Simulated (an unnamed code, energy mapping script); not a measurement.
# GdAg2: exchange couplings from total energies, part 3 of 3

Aim: the exchange couplings of GdAg2 from the energies of a few collinear orders, and the ordering temperature that they give.

PBE with U = 6 eV on Gd f, ortho-atomic projectors; plane waves, U on orthogonalised atomic orbitals unless named otherwise, collinear spin, no spin–orbit coupling.

So far. Step 8 (Parallel start in cell C (6 atoms)): The run ends ferromagnetic. For each magnetic atom its energy differs from the parallel run of the first cell by 1.57 meV, an error that one common reference would have brought in. Step 9 (Run 6 (compensated +−; cell C, 6 atoms)): The run ends antiferromagnetic, 0.90 meV a magnetic atom above the parallel order of its cell (energies taken at zero occupation width, not the printed F).

## 10. Order 7: parallel, cell D of 9 atoms

The parallel order again, as the reference for this cell.

input.yaml

```yaml
crystal:
  lattice:
    - [0.0, -3.743, 0.0]
    - [-5.6145, -1.8715, 4.676]
    - [-5.6145, -1.8715, -4.676]
  atoms:
    - { symbol: Gd, position: [0.333333333, 0.666666667, 0.666666667], spin: 7.0 }
    - { symbol: Gd, position: [0.666666667, 0.333333333, 0.333333333], spin: 7.0 }
    - { symbol: Gd, position: [0.0, 0.0, 0.0], spin: 7.0 }
    - { symbol: Ag, position: [0.333333333, 0.993666667, 0.339666667] }
    - { symbol: Ag, position: [0.666666667, 0.660333333, 0.006333333] }
    - { symbol: Ag, position: [0.0, 0.327, 0.673] }
    - { symbol: Ag, position: [0.333333333, 0.339666667, 0.993666667] }
    - { symbol: Ag, position: [0.666666667, 0.006333333, 0.660333333] }
    - { symbol: Ag, position: [0.0, 0.673, 0.327] }
magnetization:
  spin_polarized: true
kpoints:
  mp_grid: { grid: [11, 11, 11] }
hamiltonian:
  xc: pbe
  hubbard:
    sites:
      - { species: Gd, l: f, u_eff: 6.0 }
      - { site: 0, l: f, u_eff: 6.0, starting_ns: [{ spin: up, occupation_matrix: gd1_major }, { spin: down, occupation_matrix: gd1_minor }] }
      - { site: 1, l: f, u_eff: 6.0, starting_ns: [{ spin: up, occupation_matrix: gd1_major }, { spin: down, occupation_matrix: gd1_minor }] }
      - { site: 2, l: f, u_eff: 6.0, starting_ns: [{ spin: up, occupation_matrix: gd1_major }, { spin: down, occupation_matrix: gd1_minor }] }
    projectors: ortho-atomic
    occupation_matrices:
      gd1_major:
        matrix:
          - [0.999, 0.0, 0.0, 0.0, 0.0, 0.0, 0.0]
          - [0.0, 0.999, 0.0, 0.0, 0.0, 0.0, 0.0]
          - [0.0, 0.0, 0.999, 0.0, 0.0, 0.0, 0.0]
          - [0.0, 0.0, 0.0, 0.999, 0.0, 0.0, 0.0]
          - [0.0, 0.0, 0.0, 0.0, 0.999, 0.0, 0.0]
          - [0.0, 0.0, 0.0, 0.0, 0.0, 0.999, 0.0]
          - [0.0, 0.0, 0.0, 0.0, 0.0, 0.0, 0.999]
      gd1_minor:
        matrix:
          - [0.003, 0.0, 0.0, 0.0, 0.0, 0.0, 0.0]
          - [0.0, 0.003, 0.0, 0.0, 0.0, 0.001, 0.0]
          - [0.0, 0.0, 0.003, 0.0, 0.0, 0.0, -0.001]
          - [0.0, 0.0, 0.0, 0.002, 0.0, 0.0, 0.0]
          - [0.0, 0.0, 0.0, 0.0, 0.003, 0.0, 0.0]
          - [0.0, 0.001, 0.0, 0.0, 0.0, 0.003, 0.0]
          - [0.0, 0.0, -0.001, 0.0, 0.0, 0.0, 0.003]
scf:
  occupations: { method: fermi_dirac, width: 0.1 }
output:
  eigenvalues: true
```

On the command line:

```bash
dft run input.yaml --threads 4 --pin off --max-ram 8192MiB --backend cpu --events-out ev --progress --plain --runs-dir out
```

Numbers of over 12 decimals in the logs are rounded to 6 here.

The log of the run:

```text
[...]
Crystal: 9 atoms, lattice volume = 196.533 Å³
Basis set: ecut = 420 eV, 3879 PW (Γ)
Bands: 114, of which v1, the nominal top of the filled ones, is band 84 counted from 1 (83 counted from 0)
Symmetry: 24 space group operations
[...]
k-points: 216 of 1331
[...]
Starting moments: Σ|m| = 21 μB on 3 of 9 sites
[...]
k-point 1 ↑: bands = [... 80 lower, 11.2408, 11.3684, 11.3707, 11.3856, 11.3982, 11.4397, 11.4442, 11.5112, ... 26 higher]
  k-point 2 ↑: bands = [... 80 lower, 11.2166, 11.3054, 11.3189, 11.3262, 11.3657, 11.4492, 11.4687, 11.4959, ... 26 higher]
  k-point 215 ↓: bands = [... 80 lower, 17.7071, 17.9855, 17.9855, 18.0353, 18.1549, 18.1549, 18.1743, 18.2286, ... 26 higher]
Occupation matrices written to <dir>
[key lines of the parts left out:]
SCF converged after 12 iterations
Magnetization: 21.8928 μB (94.9464 up, 73.0536 down)
Free energy (F): -73542.167944 eV
Fermi energy:    15.467203 eV
```

It took 2.7 min on 4 threads of Arm Neoverse V2, shared host; peak memory 6.5 GiB; 11 min of CPU time.

The run ends ferromagnetic. For each magnetic atom its energy differs from the parallel run of the first cell by 0.20 meV, an error that one common reference would have brought in.

## 11. Uncompensated ++− start in cell D (9 atoms)

This order reverses 1.33 of the 4 neighbours at 3.74 Å, 2.67 of the 4 neighbours at 5.29 Å and 5.33 of the 8 neighbours at 5.37 Å, counted for an average magnetic atom.

input.yaml: that of step 10 with these lines changed.

```diff
@@ -8,3 +8,3 @@
     - { symbol: Gd, position: [0.666666667, 0.333333333, 0.333333333], spin: 7.0 }
-    - { symbol: Gd, position: [0.0, 0.0, 0.0], spin: 7.0 }
+    - { symbol: Gd, position: [0.0, 0.0, 0.0], spin: -7.0 }
     - { symbol: Ag, position: [0.333333333, 0.993666667, 0.339666667] }
@@ -26,3 +26,3 @@
       - { site: 1, l: f, u_eff: 6.0, starting_ns: [{ spin: up, occupation_matrix: gd1_major }, { spin: down, occupation_matrix: gd1_minor }] }
-      - { site: 2, l: f, u_eff: 6.0, starting_ns: [{ spin: up, occupation_matrix: gd1_major }, { spin: down, occupation_matrix: gd1_minor }] }
+      - { site: 2, l: f, u_eff: 6.0, starting_ns: [{ spin: up, occupation_matrix: gd1_minor }, { spin: down, occupation_matrix: gd1_major }] }
     projectors: ortho-atomic
```

The log of the run:

```text
[...]
Crystal: 9 atoms, lattice volume = 196.533 Å³
Basis set: ecut = 420 eV, 3879 PW (Γ)
Bands: 114, of which v1, the nominal top of the filled ones, is band 84 counted from 1 (83 counted from 0)
Symmetry: 8 space group operations
[...]
k-points: 216 of 1331
[...]
Starting moments: Σ|m| = 21 μB on 3 of 9 sites
[...]
k-point 1 ↑: bands = [... 80 lower, 11.4978, 12.1646, 12.5066, 13.1407, 13.7138, 14.2345, 14.2618, 15.0077, ... 26 higher]
  k-point 2 ↑: bands = [... 80 lower, 11.4859, 11.7578, 12.4738, 13.1745, 13.9177, 14.1263, 14.2673, 15.3486, ... 26 higher]
  k-point 215 ↓: bands = [... 80 lower, 14.7264, 14.8818, 16.6928, 16.9012, 17.0063, 17.4208, 17.5415, 17.6774, ... 26 higher]
Occupation matrices written to <dir>
[key lines of the parts left out:]
SCF converged after 13 iterations
Magnetization: 7.3039 μB (87.6520 up, 80.3480 down)
Free energy (F): -73542.184706 eV
Fermi energy:    15.464803 eV
```

Elapsed: 3.2 min, on 4 threads; peak memory 6.6 GiB.

The run ends ferrimagnetic, 4.96 meV a magnetic atom below the parallel order of its cell (energies taken at zero occupation width, not the printed F).

## 12. Order 9: parallel, cell E of 9 atoms

A new cell needs its own zero of energy.

This run holds the same structure in another cell (b 7.543 → 3.743 Å, c 7.543 → 14.275 Å, α 76.6 → 97.5°, β 75.6 → 97.5°, γ 75.6 → 90.0°).

input.yaml

```yaml
crystal:
  lattice:
    - [0.0, -3.743, 0.0]
    - [-3.743, 0.0, 0.0]
    - [1.8715, 1.8715, -14.028]
  atoms:
    - { symbol: Gd, position: [0.666666667, 0.666666667, 0.333333333], spin: 7.0 }
    - { symbol: Gd, position: [0.333333333, 0.333333333, 0.666666667], spin: 7.0 }
    - { symbol: Gd, position: [0.0, 0.0, 0.0], spin: 7.0 }
    - { symbol: Ag, position: [0.557666667, 0.557666667, 0.115333333] }
    - { symbol: Ag, position: [0.224333333, 0.224333333, 0.448666667] }
    - { symbol: Ag, position: [0.891, 0.891, 0.782] }
    - { symbol: Ag, position: [0.442333333, 0.442333333, 0.884666667] }
    - { symbol: Ag, position: [0.109, 0.109, 0.218] }
    - { symbol: Ag, position: [0.775666667, 0.775666667, 0.551333333] }
magnetization:
  spin_polarized: true
kpoints:
  mp_grid: { grid: [10, 10, 10] }
hamiltonian:
  xc: pbe
  hubbard:
    sites:
      - { species: Gd, l: f, u_eff: 6.0 }
      - { site: 0, l: f, u_eff: 6.0, starting_ns: [{ spin: up, occupation_matrix: gd1_major }, { spin: down, occupation_matrix: gd1_minor }] }
      - { site: 1, l: f, u_eff: 6.0, starting_ns: [{ spin: up, occupation_matrix: gd1_major }, { spin: down, occupation_matrix: gd1_minor }] }
      - { site: 2, l: f, u_eff: 6.0, starting_ns: [{ spin: up, occupation_matrix: gd1_major }, { spin: down, occupation_matrix: gd1_minor }] }
    projectors: ortho-atomic
    occupation_matrices:
      gd1_major:
        matrix:
          - [0.999, 0.0, 0.0, 0.0, 0.0, 0.0, 0.0]
          - [0.0, 0.999, 0.0, 0.0, 0.0, 0.0, 0.0]
          - [0.0, 0.0, 0.999, 0.0, 0.0, 0.0, 0.0]
          - [0.0, 0.0, 0.0, 0.999, 0.0, 0.0, 0.0]
          - [0.0, 0.0, 0.0, 0.0, 0.999, 0.0, 0.0]
          - [0.0, 0.0, 0.0, 0.0, 0.0, 0.999, 0.0]
          - [0.0, 0.0, 0.0, 0.0, 0.0, 0.0, 0.999]
      gd1_minor:
        matrix:
          - [0.003, 0.0, 0.0, 0.0, 0.0, 0.0, 0.0]
          - [0.0, 0.003, 0.0, 0.0, 0.0, 0.001, 0.0]
          - [0.0, 0.0, 0.003, 0.0, 0.0, 0.0, -0.001]
          - [0.0, 0.0, 0.0, 0.002, 0.0, 0.0, 0.0]
          - [0.0, 0.0, 0.0, 0.0, 0.003, 0.0, 0.0]
          - [0.0, 0.001, 0.0, 0.0, 0.0, 0.003, 0.0]
          - [0.0, 0.0, -0.001, 0.0, 0.0, 0.0, 0.003]
scf:
  occupations: { method: fermi_dirac, width: 0.1 }
output:
  eigenvalues: true
```

The log of the run:

```text
[...]
Crystal: 9 atoms, lattice volume = 196.533 Å³
Basis set: ecut = 420 eV, 3843 PW (Γ)
Bands: 114, of which v1, the nominal top of the filled ones, is band 84 counted from 1 (83 counted from 0)
Symmetry: 48 space group operations
[...]
k-points: 102 of 1000
[...]
Starting moments: Σ|m| = 21 μB on 3 of 9 sites
[...]
k-point 1 ↑: bands = [... 80 lower, 10.9246, 10.9960, 10.9960, 10.9998, 10.9998, 11.0257, 11.0794, 11.3817, ... 26 higher]
  k-point 2 ↑: bands = [... 80 lower, 10.9325, 10.9918, 10.9918, 10.9933, 11.0002, 11.0002, 11.0992, 11.3687, ... 26 higher]
  k-point 101 ↓: bands = [... 80 lower, 17.7683, 17.8455, 18.1701, 18.1859, 18.1865, 18.1885, 18.1893, 18.2008, ... 26 higher]
Occupation matrices written to <dir>
[key lines of the parts left out:]
SCF converged after 13 iterations
Magnetization: 21.8804 μB (94.9402 up, 73.0598 down)
Free energy (F): -73542.164039 eV
Fermi energy:    15.463993 eV
```

Elapsed: 87 s, on 4 threads; peak memory 3.4 GiB; 5.7 min of CPU time.

The run ends ferromagnetic. For each magnetic atom its energy differs from the parallel run of the first cell by 1.74 meV, an error that one common reference would have brought in.

## 13. Run 10 (uncompensated ++−; cell E, 9 atoms)

This order reverses 0 of the 4 neighbours at 3.74 Å, 0 of the 4 neighbours at 5.29 Å and 5.33 of the 8 neighbours at 5.37 Å, counted for an average magnetic atom.

input.yaml: that of step 12 with these lines changed.

```diff
@@ -8,3 +8,3 @@
     - { symbol: Gd, position: [0.333333333, 0.333333333, 0.666666667], spin: 7.0 }
-    - { symbol: Gd, position: [0.0, 0.0, 0.0], spin: 7.0 }
+    - { symbol: Gd, position: [0.0, 0.0, 0.0], spin: -7.0 }
     - { symbol: Ag, position: [0.557666667, 0.557666667, 0.115333333] }
@@ -26,3 +26,3 @@
       - { site: 1, l: f, u_eff: 6.0, starting_ns: [{ spin: up, occupation_matrix: gd1_major }, { spin: down, occupation_matrix: gd1_minor }] }
-      - { site: 2, l: f, u_eff: 6.0, starting_ns: [{ spin: up, occupation_matrix: gd1_major }, { spin: down, occupation_matrix: gd1_minor }] }
+      - { site: 2, l: f, u_eff: 6.0, starting_ns: [{ spin: up, occupation_matrix: gd1_minor }, { spin: down, occupation_matrix: gd1_major }] }
     projectors: ortho-atomic
```

The log of the run:

```text
[...]
Crystal: 9 atoms, lattice volume = 196.533 Å³
Basis set: ecut = 420 eV, 3843 PW (Γ)
Bands: 114, of which v1, the nominal top of the filled ones, is band 84 counted from 1 (83 counted from 0)
Symmetry: 16 space group operations
[...]
k-points: 102 of 1000
[...]
Starting moments: Σ|m| = 21 μB on 3 of 9 sites
[...]
k-point 1 ↑: bands = [... 80 lower, 11.3766, 11.4113, 11.5006, 12.5102, 12.9481, 14.2545, 15.6636, 15.6941, ... 26 higher]
  k-point 2 ↑: bands = [... 80 lower, 11.3672, 11.4244, 11.4966, 12.3079, 13.1647, 14.1894, 15.6637, 15.6939, ... 26 higher]
  k-point 101 ↓: bands = [... 80 lower, 15.2838, 15.3988, 16.2675, 16.6712, 16.7987, 17.4855, 17.5841, 17.6352, ... 26 higher]
Occupation matrices written to <dir>
[key lines of the parts left out:]
SCF converged after 13 iterations
Magnetization: 7.3031 μB (87.6515 up, 80.3485 down)
Free energy (F): -73542.162079 eV
Fermi energy:    15.455050 eV
```

The job ended after 88 s (4 threads; peak memory 3.5 GiB).

The run ends ferrimagnetic, 1.60 meV a magnetic atom above the parallel order of its cell (energies taken at zero occupation width, not the printed F).

## 14. The fit

Each energy difference is a sum of couplings weighted by the pairs that the order reverses. A few near shells are fitted to the differences by least squares. Energies are those extrapolated to zero occupation width, not the free energies F.

Energies from the parallel order of the same cell:

| order | atoms | energy (meV a magnetic atom) | moments (μB) | moments kept as typed | opposed neighbours at 3.74, 5.29, 5.37 Å |
| --- | --- | --- | --- | --- | --- |
| parallel in cell A | 6 | 0.00 | 7.11 | yes | 0, 0, 0 |
| compensated +− in cell A | 6 | -4.54 | 7.13 | yes | 2, 4, 4 |
| parallel in cell B | 6 | 0.00 | 7.11 | yes | 0, 0, 0 |
| compensated +− in cell B | 6 | -8.02 | 7.13 | yes | 4, 0, 4 |
| parallel in cell C | 6 | 0.00 | 7.11 | yes | 0, 0, 0 |
| compensated +− in cell C | 6 | 0.90 | 7.12 | yes | 0, 0, 8 |
| parallel in cell D | 9 | 0.00 | 7.11 | yes | 0, 0, 0 |
| uncompensated ++− in cell D | 9 | -4.96 | 7.13 to 7.14 | yes | 1.33, 2.67, 5.33 |
| parallel in cell E | 9 | 0.00 | 7.11 | yes | 0, 0, 0 |
| uncompensated ++− in cell E | 9 | 1.60 | 7.11 | yes | 0, 0, 5.33 |

Couplings from the energies, with E = −Σ J e·e over ordered pairs:

| pair | distance (Å) | neighbours | J (meV) |
| --- | --- | --- | --- |
| Gd–Gd | 3.74 | 4 | -1.09 |
| Gd–Gd | 5.29 | 4 | -0.109 |
| Gd–Gd | 5.37 | 8 | 0.0851 |
| Gd–Gd | 7.49 | 4 | -0.893 |

Adding the shell at 9.35 Å gives -1.1, -0.28, 0.056, -0.46 and 0.38 meV, an exact solve that tests nothing.

Limits of this fit: near shells that these orders cannot separate enter the values.

## 15. Summary of results

```
lowest order tried                                              : compensated +− in cell B
largest fitted value (a combination of shells), Gd–Gd at 3.74 Å : -1.09 meV
```

**Reading.** Of the orders tried, GdAg2 prefers the order “compensated +− in cell B” under PBE+U (6 eV), with 4 of 4 neighbours at 3.74 Å, 0 of 4 neighbours at 5.29 Å and 4 of 8 neighbours at 5.37 Å opposed. The largest fitted coupling is the Gd–Gd pair at 3.74 Å, antiferromagnetic at -1.1 meV. The orders also reverse pairs at 7.54 and 8.37 Å, which are not fitted, so the fitted values hold their part too. With 5 differences for 4 couplings the fit misses by 0.70 meV at most, which is not small: farther shells, terms beyond the Heisenberg form or the mesh can cause that. In the fitted orders moments change by up to 0.38 % against the parallel run of the same cell, so their size stays put. Every order is gapless on its mesh at this level. In a metal exchange reaches farther, and a short model of fixed moments is less apt. With a near shell that the orders cannot separate, no temperature is given.

[Logs and program files are shortened in this print: banners, set-up blocks, solver, clock and traceback lines can be left out without a mark of their own.]

[Logs are printed without paths, hosts, clocks, repeated set-up lines and the standing remarks that a program may print on its own settings, such as how far it seeks lower states.]

[Hosts, paths, dates, database ids (printed as entryN), source tags and the programs' standing remarks are cut or masked in the printed files.]

[Where a cell is said to come from a database of computed structures, the database is the Materials Project.]
